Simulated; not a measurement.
# EuPt2: parallel and opposed starts

Wanted: the moments of EuPt2 and the energy of each order that was tried.

Method: PBEsol with U = 3.6 eV on Eu f; plane-wave spin-polarised DFT, collinear, default PAW files, self-consistent single point.

## (1) Starting point

The structure is cubic, space group Fd-3m (No. 227). Conventional cell: a = 7.731 Å, b = 7.731 Å, c = 7.731 Å, α = 90.00°, β = 90.00°, γ = 90.00°. Nearest to Eu lie 12 Pt at 3.21 Å and 4 Eu at 3.35 Å. Nearest to Pt lie 6 Pt at 2.73 Å and 6 Eu at 3.21 Å. Farther neighbours are not listed.

Structure file:

```cif
data_structure
_symmetry_space_group_name_H-M 'P 1'
_symmetry_Int_Tables_number 1
_cell_length_a 5.4666
_cell_length_b 5.4666
_cell_length_c 5.4666
_cell_angle_alpha 60.000
_cell_angle_beta 60.000
_cell_angle_gamma 60.000
_cell_volume 115.52
loop_
_atom_site_label
_atom_site_type_symbol
_atom_site_fract_x
_atom_site_fract_y
_atom_site_fract_z
_atom_site_occupancy
Eu1 Eu 0.00000 0.00000 0.00000 1
Eu2 Eu 0.25000 0.25000 0.25000 1
Pt3 Pt 0.62500 0.62500 0.62500 1
Pt4 Pt 0.12500 0.62500 0.62500 1
Pt5 Pt 0.62500 0.62500 0.12500 1
Pt6 Pt 0.62500 0.12500 0.62500 1
```

## (2) Order 1, typed as ferro ++

The first start has every moment pointing the same way.

Input file input.yaml:

```yaml
crystal:
  lattice:
    - [0.0, 3.8655, 3.8655]
    - [3.8655, 0.0, 3.8655]
    - [3.8655, 3.8655, 0.0]
  atoms:
    - { symbol: Eu, position: [0.0, 0.0, 0.0], spin: 7.0 }
    - { symbol: Eu, position: [0.25, 0.25, 0.25], spin: 7.0 }
    - { symbol: Pt, position: [0.625, 0.625, 0.625] }
    - { symbol: Pt, position: [0.125, 0.625, 0.625] }
    - { symbol: Pt, position: [0.625, 0.625, 0.125] }
    - { symbol: Pt, position: [0.625, 0.125, 0.625] }
magnetization:
  spin_polarized: true
kpoints:
  mp_grid: { grid: [10, 10, 10] }
hamiltonian:
  xc: pbesol
  hubbard:
    sites: [{ species: Eu, l: f, u_eff: 3.6 }]
    projectors: ortho-atomic
scf:
  occupations: { method: fermi_dirac, width: 0.15 }
  lower_state_search: "off"
checkpoint:
  write: ground.run
  compress: false
  write_wavefunctions: false
  write_every: 100000
```

Started as:

```bash
$ dft run input.yaml --threads 4 --pin off --max-ram 8192MiB --backend cpu --events-out ev --progress --plain --runs-dir out
```

Numbers of over 12 decimals in the logs are rounded to 6 here.

Output:

```text
band count auto-derived: 73, from the close of a first SCF at 72 (N_el = 106.0; filled up to band 53; 72 by the electrons, moments and atoms)
Engine: dft, aarch64-unknown-linux-gnu
Pseudopotentials: kind: paw
Pseudopotential: Eu, paw, valence charge 17, recommended cutoff 420 eV (normal), Eu.paw
Pseudopotential: Pt, paw, valence charge 18, recommended cutoff 420 eV (normal), Pt.paw
Functional definition: PBEsol
  exchange = pbesol_x
  correlation = pbesol_c
Crystal: 6 atoms, lattice volume = 115.517 Å³
Basis set: ecut = 420 eV, 2229 PW (Γ)
Bands: 72, of which v1, the nominal top of the filled ones, is band 53 counted from 1 (52 counted from 0)
Symmetry: 48 space group operations
Space group: Fd-3m (ITA 227), of the structure as read, at distance tolerance 4.9e-5 Å
Magnetic group: BNS 227.128 (UNI 1630), of the structure as read, at distance tolerance 4.9e-5 Å
k-points: 47 of 1000
Non-local potential: Eu, projectors of the file, l = 0: 3, l = 1: 2, l = 2: 2, l = 3: 3
Non-local potential: Pt, projectors of the file, l = 0: 3, l = 1: 2, l = 2: 2, l = 3: 1
PAW form: soft (Blöchl's): semilocal exchange-correlation on the pseudo side does not see the compensation charge
PAW frozen core: Eu, regenerated for the run's functional, and the local potential with it (the file was generated under x = pbe(κ = 0.804, μ = 0.219515), c = pbe(β = 0.066725))
PAW frozen core: Pt, regenerated for the run's functional, and the local potential with it (the file was generated under x = pbe(κ = 0.804, μ = 0.219515), c = pbe(β = 0.066725))
PAW one-centre angular grid: Eu, 590 points (default); XC on 64 Gauss nodes
PAW one-centre angular grid: Pt, 590 points (default); XC on 64 Gauss nodes
Initial density: superposition of atomic densities (chi_scale 0.1, normalization cell)
Starting moments: Σ|m| = 14 μB on 2 of 6 sites
Initial wavefunctions: pseudopotential atomic-orbital guess
Functional: x = pbesol(κ = 0.804, μ = 0.123457), c = pbesol(β = 0.046)
SCF iter   1: F=—  HF=-66870.613518 eV  |F-HF|=—  |Δ(HF+E_count)|=         —  Δρ=2.76e-1 (↑2.76e-1 ↓2.10e-1)  dr2=4.16e1  dr2_m=5.80e1  M=15.062 μB ∫|m|=15.843 μB  β_m=1.00  ethr=3.10e-3  ⟨swp⟩=5.5  Hψ=22995  notcnv=0
preconditioner: auto → Kerker (q_TF=auto, 2.689 Å⁻¹)  [metal: Δε(μ)=0.002 eV  Ē_g=9.103 eV  σ=0.150 eV  W_gap=0.00  n_scr=26 (ndim 8)  ℏωp=28.9 eV  f_vac=0.000  D(μ)=5.12/eV (n_scr^D=58)]
spin=Collinear: Kerker preconditioning applied to the charge; magnetization (m = ρ↑ − ρ↓) channel mixes plain (no charge-response kernel on spin).
SCF iter   2: F=—  HF=-66853.331883 eV  |F-HF|=—  |Δ(HF+E_count)|=    1.73e1  Δρ=5.02e-2 (↑5.02e-2 ↓3.33e-2)  dr2=5.99e0  dr2_m=1.01e0  M=14.369 μB ∫|m|=15.007 μB  β_m=1.00  ethr=3.10e-3  ⟨swp⟩=3.6  Hψ=16661  notcnv=0  defer=35
SCF iter   3: F=—  HF=-66857.479053 eV  |F-HF|=—  |Δ(HF+E_count)|=    4.15e0  Δρ=1.08e-2 (↑1.08e-2 ↓8.03e-3)  dr2=2.28e-1  dr2_m=1.38e-2  M=14.145 μB ∫|m|=14.604 μB  β_m=0.30  ethr=3.10e-3  ⟨swp⟩=3.7  Hψ=12828  notcnv=0  defer=50
SCF iter   4: F=—  HF=-66864.154835 eV  |F-HF|=—  |Δ(HF+E_count)|=    6.68e0  Δρ=7.57e-3 (↑7.57e-3 ↓7.15e-3)  dr2=1.37e-1  dr2_m=1.37e-2  M=14.110 μB ∫|m|=14.526 μB  β_m=0.30  ethr=2.15e-4  ⟨swp⟩=2.0  Hψ=13055  notcnv=0  defer=474
SCF iter   5: F=—  HF=-66866.961141 eV  |F-HF|=—  |Δ(HF+E_count)|=    2.81e0  Δρ=6.96e-3 (↑6.96e-3 ↓6.67e-3)  dr2=1.32e-2  dr2_m=4.23e-2  M=14.022 μB ∫|m|=14.431 μB  β_m=0.30  ethr=1.30e-4  ⟨swp⟩=2.6  Hψ=12142  notcnv=0  defer=481
SCF iter   6: F=—  HF=-66868.211747 eV  |F-HF|=—  |Δ(HF+E_count)|=    1.25e0  Δρ=6.92e-3 (↑6.92e-3 ↓5.09e-3)  dr2=8.53e-3  dr2_m=3.70e-2  M=13.992 μB ∫|m|=14.389 μB  β_m=0.30  ethr=1.25e-5  ⟨swp⟩=2.5  Hψ=14176  notcnv=0  defer=490
SCF iter   7: F=—  HF=-66868.846463 eV  |F-HF|=—  |Δ(HF+E_count)|=   6.35e-1  Δρ=4.88e-3 (↑3.47e-3 ↓4.88e-3)  dr2=3.96e-2  dr2_m=8.84e-3  M=14.059 μB ∫|m|=14.442 μB  β_m=1.00  ethr=8.04e-6  ⟨swp⟩=2.5  Hψ=11150  notcnv=0  defer=478
SCF iter   8: F=—  HF=-66869.162275 eV  |F-HF|=—  |Δ(HF+E_count)|=   3.16e-1  Δρ=4.31e-3 (↑4.31e-3 ↓1.19e-3)  dr2=1.59e-2  dr2_m=7.53e-3  M=13.959 μB ∫|m|=14.330 μB  β_m=0.30  ethr=8.04e-6  ⟨swp⟩=2.5  Hψ=11462  notcnv=0  defer=477
SCF iter   9: F=—  HF=-66869.267338 eV  |F-HF|=—  |Δ(HF+E_count)|=   1.05e-1  Δρ=1.21e-3 (↑1.13e-3 ↓1.21e-3)  dr2=2.88e-3  dr2_m=5.52e-4  M=14.009 μB ∫|m|=14.374 μB  β_m=1.00  ethr=8.04e-6  ⟨swp⟩=2.1  Hψ=10458  notcnv=0  defer=470
SCF iter  10: F=—  HF=-66869.324631 eV  |F-HF|=—  |Δ(HF+E_count)|=   5.73e-2  Δρ=4.13e-4 (↑2.94e-4 ↓4.13e-4)  dr2=3.90e-5  dr2_m=1.22e-4  M=13.996 μB ∫|m|=14.359 μB  β_m=0.30  ethr=2.71e-6  ⟨swp⟩=2.3  Hψ=10901  notcnv=0  defer=470
[...]
Mixer restart at iter 12: flushing history
spin-set hold released at iteration 12 (settled: charge residual and site-moment steps within their bounds): the magnetisation degrees of freedom join the quasi-Newton model from the next iteration; the mixer history was flushed
SCF iter  13: F=—  HF=-66869.366677 eV  |F-HF|=—  |Δ(HF+E_count)|=   5.49e-3  Δρ=1.89e-4 (↑1.53e-4 ↓1.89e-4)  dr2=6.05e-6  dr2_m=2.98e-5  M=13.997 μB ∫|m|=14.358 μB  β_m=0.57  ethr=3.68e-8  ⟨swp⟩=2.0  Hψ=9809  notcnv=0  defer=469
SCF iter  14: F=—  HF=-66869.372388 eV  |F-HF|=—  |Δ(HF+E_count)|=   5.71e-3  Δρ=9.92e-4 (↑9.92e-4 ↓1.88e-4)  dr2=1.53e-3  dr2_m=2.08e-4  M=14.007 μB ∫|m|=14.366 μB  β_m=0.44  ethr=5.70e-9  ⟨swp⟩=3.6  Hψ=14922  notcnv=0  defer=469
SCF iter  15: F=—  HF=-66869.372277 eV  |F-HF|=—  |Δ(HF+E_count)|=   1.11e-4  Δρ=3.50e-4 (↑3.50e-4 ↓1.13e-4)  dr2=6.97e-5  dr2_m=5.52e-5  M=13.994 μB ∫|m|=14.353 μB  β_m=0.72  ethr=5.70e-9  ⟨swp⟩=3.5  Hψ=14126  notcnv=0  defer=469
SCF iter  16: F=—  HF=-66869.372286 eV  |F-HF|=—  |Δ(HF+E_count)|=   9.06e-6  Δρ=2.55e-4 (↑2.55e-4 ↓3.46e-5)  dr2=6.56e-5  dr2_m=2.07e-5  M=13.993 μB ∫|m|=14.353 μB  β_m=0.86  ethr=5.70e-9  ⟨swp⟩=2.0  Hψ=8747  notcnv=0  defer=472
SCF iter  17: F=—  HF=-66869.372280 eV  |F-HF|=—  |Δ(HF+E_count)|=   6.34e-6  Δρ=5.02e-6 (↑5.02e-6 ↓3.87e-6)  dr2=1.83e-7  dr2_m=3.08e-9  M=13.995 μB ∫|m|=14.355 μB  β_m=0.78  ethr=5.70e-9  ⟨swp⟩=2.0  Hψ=9549  notcnv=0  defer=472
SCF iter  18: F=-66869.372280 eV  HF=-66869.372280 eV  |F-HF|=1.25e-8  |Δ(HF+E_count)|=   4.04e-8  Δρ=5.36e-6 (↑5.36e-6 ↓2.10e-6)  dr2=3.62e-8  dr2_m=6.45e-9  M=13.996 μB ∫|m|=14.355 μB  ethr=9.43e-11  ⟨swp⟩=9.3  Hψ=25174  notcnv=0
SCF 1, on 72 bands, converged in 18 iterations: F = -66869.372280 eV; the run's SCF on all bands comes behind
  greatest PAW one-centre occupation: 1.001 electrons in one spin orbital (limit 2), on the Eu atom at site 1 (counted from 0), in its partial waves of l = 0
The result of the SCF on 72 bands, without forces or a stress, told ahead of the SCF on all bands, whose result is the run's:
SCF converged after 18 iterations
Magnetization: 13.9956 μB (59.9978 up, 46.0022 down)
Absolute magnetization: 14.3564 μB (∫|ρ↑−ρ↓|, with the PAW one-centre terms)
Spin contamination: 0.2525 ħ² per cell (⟨S²⟩ above its minimum at these occupations)
Per-site moments (μB) at R_I (Å): [(6.851992, 1.322105), (6.851992, 1.322105), (-0.042030, 1.127495), (-0.042030, 1.127495), (-0.042030, 1.127495), (-0.042030, 1.127495)]
Free energy (F): -66869.372280 eV
Harris-Foulkes:  -66869.372280 eV  (|F-HF|=1.25e-8)
Internal energy: -66869.040194 eV  (E = F + TS)
E sigma→0 (E₀):  -66869.206237 eV
Entropy (-TS):   -0.332086 eV (-55.348 meV/atom)
Fermi energy:    18.745850 eV
--- Per-component energies (eV) ---
  E_band       = -590.290706
  E_kinetic    = 3265.761168
  E_local      = -10272.371879  (includes V_loc(G=0)·N_el)
  E_nonlocal   = 1761.323663
  E_hartree    = 3957.388954
  E_xc         = -1398.693221
  E_vxc        = -1621.532744  (∫ρ·V_xc dr)
  E_hubbard    = 0.630930  (on-site DFT+U / exact-exchange correction)
  E_vhub       = -23.445223  (the Hubbard potential's part of the band-sum identity)
  E_paw        = -49840.667395  (= ΣΔE_a)
  E_vpaw       = -1614.801540  (= ΣTr[D̂ρ^β])
  E_aug_tail   = 0.000720  (compensation charges beyond the density's cutoff)
  E_ewald      = -14344.734721
  E_core_change = 2.321587  (= ΣΔE_core)
  E_smearing   = -0.332086  (= −TS)
  E_closure    = 0.000000  (closes the sum)
  Σ components = -66869.372280   (vs F -66869.372280, Δ=0.00e0)
--- Band table (eV; the first three rows and the last of 94) ---
  k-point 0 ↑: bands = [... 49 lower, 17.9160, 18.0457, 18.0457, 18.0457, 18.1184, 18.1184, 18.1184, 18.2788, ... 15 higher]
  k-point 1 ↑: bands = [... 49 lower, 17.9193, 17.9308, 17.9308, 18.0464, 18.0563, 18.0563, 18.1163, 18.3649, ... 15 higher]
  k-point 2 ↑: bands = [... 49 lower, 17.8857, 17.9119, 17.9119, 17.9943, 17.9943, 18.0135, 18.1098, 18.1192, ... 15 higher]
  k-point 46 ↓: bands = [... 49 lower, 21.5851, 22.2211, 22.2211, 23.1526, 23.1526, 24.5082, 24.5082, 24.8433, ... 15 higher]
Bands: 73, of which v1, the nominal top of the filled ones, is band 53 counted from 1 (52 counted from 0)
Initial density: handed on by an earlier stage of this run
Starting moments: Σ|m| = 14 μB on 2 of 6 sites; this step starts from the density that it was given
iter 1 solved again at ethr=2.04e-8 eV; its pass at ethr=3.10e-3 eV (dr2=2.17e-5 eV) is discarded
SCF iter   1: F=—  HF=-66869.372280 eV  |F-HF|=—  |Δ(HF+E_count)|=         —  Δρ=5.89e-6 (↑5.89e-6 ↓2.08e-6)  dr2=4.30e-8  dr2_m=7.80e-9  M=13.996 μB ∫|m|=14.355 μB  β_m=0.30  ethr=2.04e-8  ⟨swp⟩=4.4  Hψ=50009  notcnv=0
preconditioner: auto → Kerker (q_TF=auto, 2.689 Å⁻¹)  [metal: Δε(μ)=0.017 eV  Ē_g=10.532 eV  σ=0.150 eV  W_gap=0.03  n_scr=26 (ndim 8)  ℏωp=28.9 eV  f_vac=0.000  D(μ)=4.23/eV (n_scr^D=26)]
spin=Collinear: Kerker preconditioning applied to the charge; magnetization (m = ρ↑ − ρ↓) channel mixes plain (no charge-response kernel on spin).
SCF iter   2: F=-66869.372280 eV  HF=-66869.372280 eV  |F-HF|=8.73e-11  |Δ(HF+E_count)|=   2.50e-7  Δρ=1.39e-6 (↑7.35e-7 ↓1.39e-6)  dr2=1.79e-9  dr2_m=6.80e-10  M=13.996 μB ∫|m|=14.355 μB  ethr=4.06e-11  ⟨swp⟩=6.5  Hψ=22640  notcnv=0
SCF 2 converged in 2 iterations: F = -66869.372280 eV  dr2 = 1.79e-9
SCF converged after 20 iterations (18 of them on 72 bands)
Magnetization: 13.9955 μB (59.9978 up, 46.0022 down)
Absolute magnetization: 14.3564 μB (∫|ρ↑−ρ↓|, with the PAW one-centre terms)
Spin contamination: 0.2525 ħ² per cell (⟨S²⟩ above its minimum at these occupations)
Per-site moments (μB) at R_I (Å): [(6.851971, 1.322105), (6.851971, 1.322105), (-0.042030, 1.127495), (-0.042030, 1.127495), (-0.042030, 1.127495), (-0.042030, 1.127495)]
Free energy (F): -66869.372280 eV
Harris-Foulkes:  -66869.372280 eV  (|F-HF|=8.73e-11)
Internal energy: -66869.040175 eV  (E = F + TS)
E sigma→0 (E₀):  -66869.206228 eV
Entropy (-TS):   -0.332105 eV (-55.351 meV/atom)
Fermi energy:    18.745852 eV
--- Per-component energies (eV) ---
  E_band       = -590.290668
  E_kinetic    = 3265.763131
  E_local      = -10272.370902  (includes V_loc(G=0)·N_el)
  E_nonlocal   = 1761.321660
  E_hartree    = 3957.388363
  E_xc         = -1398.693757
  E_vxc        = -1621.533444  (∫ρ·V_xc dr)
  E_hubbard    = 0.631003  (on-site DFT+U / exact-exchange correction)
  E_vhub       = -23.445281  (the Hubbard potential's part of the band-sum identity)
  E_paw        = -49840.667260  (= ΣΔE_a)
  E_vpaw       = -1614.802060  (= ΣTr[D̂ρ^β])
  E_aug_tail   = 0.000720  (compensation charges beyond the density's cutoff)
  E_ewald      = -14344.734721
  E_core_change = 2.321587  (= ΣΔE_core)
  E_smearing   = -0.332105  (= −TS)
  E_closure    = 0.000000  (closes the sum)
  Σ components = -66869.372280   (vs F -66869.372280, Δ=0.00e0)
--- Band table (eV; the first three rows and the last of 94) ---
  k-point 0 ↑: bands = [... 49 lower, 17.9160, 18.0457, 18.0457, 18.0457, 18.1184, 18.1184, 18.1184, 18.2788, ... 16 higher]
  k-point 1 ↑: bands = [... 49 lower, 17.9194, 17.9309, 17.9309, 18.0464, 18.0564, 18.0564, 18.1163, 18.3650, ... 16 higher]
  k-point 2 ↑: bands = [... 49 lower, 17.8857, 17.9120, 17.9120, 17.9943, 17.9943, 18.0136, 18.1098, 18.1192, ... 16 higher]
  k-point 46 ↓: bands = [... 49 lower, 21.5851, 22.2211, 22.2211, 23.1526, 23.1526, 24.5082, 24.5082, 24.8433, ... 16 higher]
Occupation matrices written to <dir>
```

Elapsed: 31 s, on 4 threads of Arm Neoverse V2, shared host; peak memory 0.98 GiB.

Site moment by atom:

| atom | site moment (μB) |
| --- | --- |
| Eu1 | 6.85 |
| Eu2 | 6.85 |
| Pt3 | -0.04 |
| Pt4 | -0.04 |
| Pt5 | -0.04 |
| Pt6 | -0.04 |

The run ends ferromagnetic, with moments up to 6.85 μB.

## (3) Run 2 (antiferro +−)

Now an order with opposed moments, at the same cutoff and smearing.

Changes to input.yaml since step 2:

```diff
@@ -7,3 +7,3 @@
     - { symbol: Eu, position: [0.0, 0.0, 0.0], spin: 7.0 }
-    - { symbol: Eu, position: [0.25, 0.25, 0.25], spin: 7.0 }
+    - { symbol: Eu, position: [0.25, 0.25, 0.25], spin: -7.0 }
     - { symbol: Pt, position: [0.625, 0.625, 0.625] }
```

Output:

```text
[...]
Crystal: 6 atoms, lattice volume = 115.517 Å³
Basis set: ecut = 420 eV, 2229 PW (Γ)
Bands: 72, of which v1, the nominal top of the filled ones, is band 53 counted from 1 (52 counted from 0)
Symmetry: 24 space group operations
[...]
k-points: 47 of 1000 (time reversal used)
[...]
Starting moments: Σ|m| = 14 μB on 2 of 6 sites
Starting magnetic order: antiferromagnet; an inversion exchanges its spin sublattices: spin-degenerate at every k-point
[...]
SCF iter   1: F=—  HF=-66870.814124 eV  |F-HF|=—  |Δ(HF+E_count)|=         —  Δρ=2.45e-1 (↑2.45e-1 ↓2.45e-1)  dr2=4.14e1  dr2_m=5.81e1  M=0.000 μB ∫|m|=14.874 μB  β_m=1.00  ethr=3.10e-3  ⟨swp⟩=5.6  Hψ=23404  notcnv=0
[...]
SCF iter   9: F=—  HF=-66869.222495 eV  |F-HF|=—  |Δ(HF+E_count)|=   1.23e-1  Δρ=6.57e-4 (↑6.57e-4 ↓6.57e-4)  dr2=8.09e-4  dr2_m=1.39e-4  M=0.000 μB ∫|m|=13.882 μB  β_m=0.30  ethr=3.48e-6  ⟨swp⟩=3.0  Hψ=12299  notcnv=0  defer=492
[...]
spin-set hold released at iteration 9 (site moments contracting): the magnetisation degrees of freedom join the quasi-Newton model from the next iteration; the mixer history was flushed
SCF iter  10: F=—  HF=-66869.270340 eV  |F-HF|=—  |Δ(HF+E_count)|=   4.78e-2  Δρ=6.55e-4 (↑6.55e-4 ↓6.55e-4)  dr2=1.76e-4  dr2_m=4.33e-4  M=-0.000 μB ∫|m|=13.871 μB  β_m=0.58  ethr=7.63e-7  ⟨swp⟩=2.3  Hψ=11870  notcnv=0  defer=492
[...]
SCF iter  17: F=-66869.318923 eV  HF=-66869.318923 eV  |F-HF|=2.90e-8  |Δ(HF+E_count)|=   2.38e-8  Δρ=5.28e-6 (↑5.28e-6 ↓1.55e-6)  dr2=3.73e-8  dr2_m=6.84e-9  M=0.000 μB ∫|m|=13.874 μB  ethr=9.43e-11  ⟨swp⟩=2.6  Hψ=18701  notcnv=0
SCF 1, on 72 bands, converged in 17 iterations: F = -66869.318923 eV; the run's SCF on all bands comes behind
[...]
SCF converged after 17 iterations
Magnetization: 0.0000 μB (53.0000 up, 53.0000 down)
Absolute magnetization: 13.8773 μB (∫|ρ↑−ρ↓|, with the PAW one-centre terms)
[...]
Per-site moments (μB) at R_I (Å): [(6.797185, 1.322105), (-6.797138, 1.322105), (5.518408732850871e-7, 1.127495), (5.518408734112674e-7, 1.127495), (5.51840873625051e-7, 1.127495), (5.518408734856682e-7, 1.127495)]
Free energy (F): -66869.318923 eV
[...]
Internal energy: -66868.975442 eV  (E = F + TS)
E sigma→0 (E₀):  -66869.147183 eV
Entropy (-TS):   -0.343481 eV (-57.247 meV/atom)
Fermi energy:    18.744683 eV
[...]
--- Band table (eV; the first three rows and the last of 94) ---
  k-point 0 ↑: bands = [... 49 lower, 18.5379, 18.5379, 19.3344, 19.3344, 19.3344, 19.3437, 19.3437, 19.3437, ... 15 higher]
  k-point 1 ↑: bands = [... 49 lower, 18.4671, 18.4671, 18.9131, 19.0713, 19.0713, 19.3110, 19.3437, 19.8738, ... 15 higher]
  k-point 2 ↑: bands = [... 49 lower, 18.0920, 18.0920, 18.1197, 19.2727, 19.3436, 19.5009, 19.5009, 20.3154, ... 15 higher]
  k-point 46 ↓: bands = [... 49 lower, 18.0205, 18.0403, 18.0468, 18.0591, 19.1357, 19.1421, 21.3386, 21.3399, ... 15 higher]
Bands: 73, of which v1, the nominal top of the filled ones, is band 53 counted from 1 (52 counted from 0)
[...]
SCF iter   2: F=-66869.318923 eV  HF=-66869.318923 eV  |F-HF|=1.73e-8  |Δ(HF+E_count)|=   8.24e-8  Δρ=2.74e-6 (↑2.74e-6 ↓1.82e-6)  dr2=1.82e-8  dr2_m=2.56e-9  M=-0.000 μB ∫|m|=13.874 μB  ethr=3.94e-11  ⟨swp⟩=8.6  Hψ=27550  notcnv=0
SCF 2 converged in 2 iterations: F = -66869.318923 eV  dr2 = 1.82e-8
[...]
SCF converged after 19 iterations (17 of them on 72 bands)
Magnetization: -0.0000 μB (53.0000 up, 53.0000 down)
Absolute magnetization: 13.8773 μB (∫|ρ↑−ρ↓|, with the PAW one-centre terms)
[...]
Per-site moments (μB) at R_I (Å): [(6.797125, 1.322105), (-6.797159, 1.322105), (-4.064800658372138e-7, 1.127495), (-4.0648006647036475e-7, 1.127495), (-4.064800657553755e-7, 1.127495), (-4.06480066424126e-7, 1.127495)]
Free energy (F): -66869.318923 eV
[...]
Internal energy: -66868.975424 eV  (E = F + TS)
E sigma→0 (E₀):  -66869.147174 eV
Entropy (-TS):   -0.343499 eV (-57.250 meV/atom)
Fermi energy:    18.744689 eV
[...]
--- Band table (eV; the first three rows and the last of 94) ---
  k-point 0 ↑: bands = [... 49 lower, 18.5379, 18.5379, 19.3344, 19.3344, 19.3344, 19.3437, 19.3437, 19.3437, ... 16 higher]
  k-point 1 ↑: bands = [... 49 lower, 18.4671, 18.4671, 18.9131, 19.0713, 19.0713, 19.3110, 19.3436, 19.8738, ... 16 higher]
  k-point 2 ↑: bands = [... 49 lower, 18.0921, 18.0921, 18.1198, 19.2727, 19.3435, 19.5009, 19.5009, 20.3154, ... 16 higher]
  k-point 46 ↓: bands = [... 49 lower, 18.0205, 18.0402, 18.0468, 18.0590, 19.1357, 19.1421, 21.3386, 21.3399, ... 16 higher]
Occupation matrices written to <dir>
```

It took 53 s on 4 threads; peak memory 0.98 GiB; 3.5 min of CPU time.

Site moment by atom:

```csv
atom,site moment (μB)
Eu1,6.80
Eu2,-6.80
Pt3,0.00
Pt4,0.00
Pt5,0.00
Pt6,0.00
```

The run ends antiferromagnetic, with moments up to 6.80 μB, 8.89 meV an atom above the first run in free energy.

[end of part 1 of 2]

[Logs and program files are shortened in this print: banners, set-up blocks, solver, clock and traceback lines can be left out without a mark of their own.]

[Logs are printed without paths, hosts, clocks, repeated set-up lines and the standing remarks that a program may print on its own settings, such as how far it seeks lower states.]

[Hosts, paths, dates, database ids (printed as entryN), source tags and the programs' standing remarks are cut or masked in the printed files.]

[Where a cell is said to come from a database of computed structures, the database is the Materials Project.]
